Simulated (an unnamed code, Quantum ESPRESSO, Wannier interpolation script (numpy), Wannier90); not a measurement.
# Spin Hall response of TaRu, part 3 of 3

Aim: the intrinsic spin Hall conductivity of TaRu and its change with filling.

Quantum ESPRESSO and Wannier90; PBE, plane waves, spinors with spin–orbit coupling; Wannier interpolation.

So far. Step 8 (Berry-phase sums): The model follows the run's bands within 1.5 eV of the Fermi energy to 17 meV r.m.s. and 113 meV at worst, inside the 50 and 400 meV that were set as limits. Step 8 (Berry-phase sums): On the meshes from coarse to fine the spin Hall component z:xy at 200 K reads 631, 645 and 624 (hbar/e) S/cm. The last step changes it by about 3 %.

## 9. Spin Hall conductivity by postw90

Level of this step: PBE plane-wave DFT on spinors with spin-orbit coupling, PseudoDojo norm-conserving fully relativistic potentials; Wannier interpolation, rigid bands, intrinsic parts; majority spin along the axis (Wannier90).

postw90 gives one component by its own formula, as a check of size and sign.

w.win reads:

```
(the same file with)
berry = true
berry_task = shc
shc_method = qiao
berry_kmesh = 12 12 12
shc_alpha = 1
shc_beta = 2
shc_gamma = 3
kubo_adpt_smr = false
kubo_smr_fixed_en_width = 0.02
fermi_energy_min = 20.0687
fermi_energy_max = 22.0687
fermi_energy_step = 0.1
```

On the command line:

```console
> OMP_NUM_THREADS=1 mpirun -n 2 postw90.x w > shc.out
```

The log of the run:

```text
[excerpt: banners, tables of k-points and intermediate centres left out]
                                    SYSTEM
                                    ------
                              Lattice Vectors (Ang)
                    a_1     3.187000   0.000000   0.000000
                    a_2     0.000000   3.187000   0.000000
                    a_3     0.000000   0.000000   3.187000
                   Unit Cell Volume:      32.37026  (Ang^3)
                        Reciprocal-Space Vectors (Ang^-1)
                    b_1     1.971505   0.000000   0.000000
                    b_2     0.000000   1.971505   0.000000
                    b_3     0.000000   0.000000   1.971505
 *----------------------------------------------------------------------------*
 |   Site       Fractional Coordinate          Cartesian Coordinate (Ang)     |
 +----------------------------------------------------------------------------+
 | ta   1   0.50000   0.50000   0.50000   |    1.59350   1.59350   1.59350    |
 | ru   1   0.00000   0.00000   0.00000   |    0.00000   0.00000   0.00000    |
 *----------------------------------------------------------------------------*
 *-------------------------------- POSTW90 -----------------------------------*
 |  Number of Wannier Functions               :                36             |
 |  Number of electrons per state             :                 1             |
 |  Scissor shift applied to conduction bands :             0.000             |
 |  Number of valence bands                   :       not defined             |
 |  Fermi energy     :      21 steps from   20.069 to   22.069 eV             |
 |  Output verbosity (1=low, 5=high)          :                 1             |
 |  Timing Level (1=low, 5=high)              :                 1             |
[... cut ...]
 +----------------------------------------------------------------------------+
 | Completeness relation is fully satisfied [Eq. (B1), PRB 56, 12847 (1997)]  |
 +----------------------------------------------------------------------------+
 |                  b_k Vectors (Ang^-1) and Weights (Ang^2)                  |
 |                  ----------------------------------------                  |
 |            No.         b_k(x)      b_k(y)      b_k(z)        w_b           |
 |            ---        --------------------------------     --------        |
 +----------------------------------------------------------------------------+
 |                           b_k Directions (Ang^-1)                          |
 |                           -----------------------                          |
 |            No.           x           y           z                         |
 |            ---        --------------------------------                     |
 +----------------------------------------------------------------------------+
 Reading restart information from file w.chk :
 written on   at 19:35:54 ... done
 Reading overlaps from w.mmn in get_AA_R
 Reading spin matrices from w.spn in get_SS_R : Created
 Reading spin matrices from w.spn in get_SHC_R : Created
 Reading overlaps from w.mmn in get_SHC_R
 Properties calculated in module  b e r r y
   * Spin Hall Conductivity
     Qiao's SHC (Phys.Rev.B 98.214402)
     Fermi energy scan
 Calculation started
   k-points       wall      diff
 Interpolation grid: 12 12 12
 Using fixed smearing
       fixed smearing width    0.020 eV
 Output data files related to Spin Hall conductivity:
   * w-shc-fermiscan.dat
 All done: postw90 exiting
```

T = 0 K, mesh [12, 12, 12]. Table of spin Hall conductivity, z:xy by shift of the Fermi energy, zero at the Fermi energy typed for the model:

```
shift of the Fermi energy (eV)  spin Hall conductivity, z:xy ((hbar/e) S/cm)
                        -1.000                                          80.5
                        -0.900                                          80.5
                        -0.800                                           167
                        -0.700                                           174
                        -0.600                                           177
                        -0.500                                           175
                        -0.400                                         -6612
                        -0.300                                           115
                        -0.200                                           124
                        -0.100                                           657
                         0.000                                           588
                         0.100                                          2512
                         0.200                                          1044
                         0.300                                          25.6
                         0.400                                           177
                         0.500                                          -352
                         0.600                                          -880
                         0.700                                          -955
                         0.800                                           179
                         0.900                                           167
                         1.000                                           428
```

The scan is centred on the Fermi energy typed for the model. At zero temperature and on this coarse mesh it is a rough check: at zero shift it gives 588, and the dense sum at 200 K gave 624 for this component.

## 10. By hand

The volume an atom is 16.19 Å³, and its cube root, d = 2.53 Å, serves as a length scale. One conductance quantum over that length gives (e²/h)/d = 3.874×10⁻⁵ S / 2.53×10⁻⁸ cm = 1531 S/cm. The computed 624 (ħ/e) × S/cm is 0.41 of that. For a sample with a resistivity of 50 μΩ cm (σ = 2×10⁴ S/cm, a value assumed for the example) the spin Hall angle, θ = (2e/ħ) σ_s/σ, would be 2 × 624/20000 = 6.2 %; authors who leave out the factor 2 quote half of that.

## 11. Results

```
state                                                                                            : non-magnetic
spin Hall conductivity z:xy (spin:current,field) at 200 K                                        : 624 (hbar/e) S/cm
orbital Hall conductivity z:xy at 200 K, atom-centred L of d and f shells and p of p-block atoms : 2380 (hbar/e) S/cm
Wannier functions                                                                                : 36, miss along the path 17 meV r.m.s. near the Fermi energy
```

What this shows: The spin Hall conductivity z:xy is 624 (hbar/e) S/cm, a sizeable value. Within ±1.0 eV this spin Hall component is largest in size, about 785, with the Fermi energy shifted by -0.05 eV, and it changes sign in that range; away from zero shift the mesh wasn't checked. Along the transition series the intrinsic spin Hall conductivity tends to be negative up to about seven s and d electrons an atom and positive beyond, following the sign of L·S. This crystal has 6.5, near the change of sign. Only the intrinsic part is computed; wherever there are carriers, scattering adds side-jump and skew parts of either sign. The typed moments were lost or fell under 0.15 μB, so the values are those of a state taken as non-magnetic.

[Logs and program files are shortened in this print: banners, set-up blocks, solver, clock and traceback lines can be left out without a mark of their own.]

[Logs are printed without paths, hosts, clocks, repeated set-up lines and the standing remarks that a program may print on its own settings, such as how far it seeks lower states.]

[Hosts, paths, dates, database ids (printed as entryN), source tags and the programs' standing remarks are cut or masked in the printed files.]

[Where a cell is said to come from a database of computed structures, the database is the Materials Project.]

[Lattice constants of own cells that a recipe calls measured were typed without a cited source.]

[This study's Quantum ESPRESSO runs used version 7.5.]
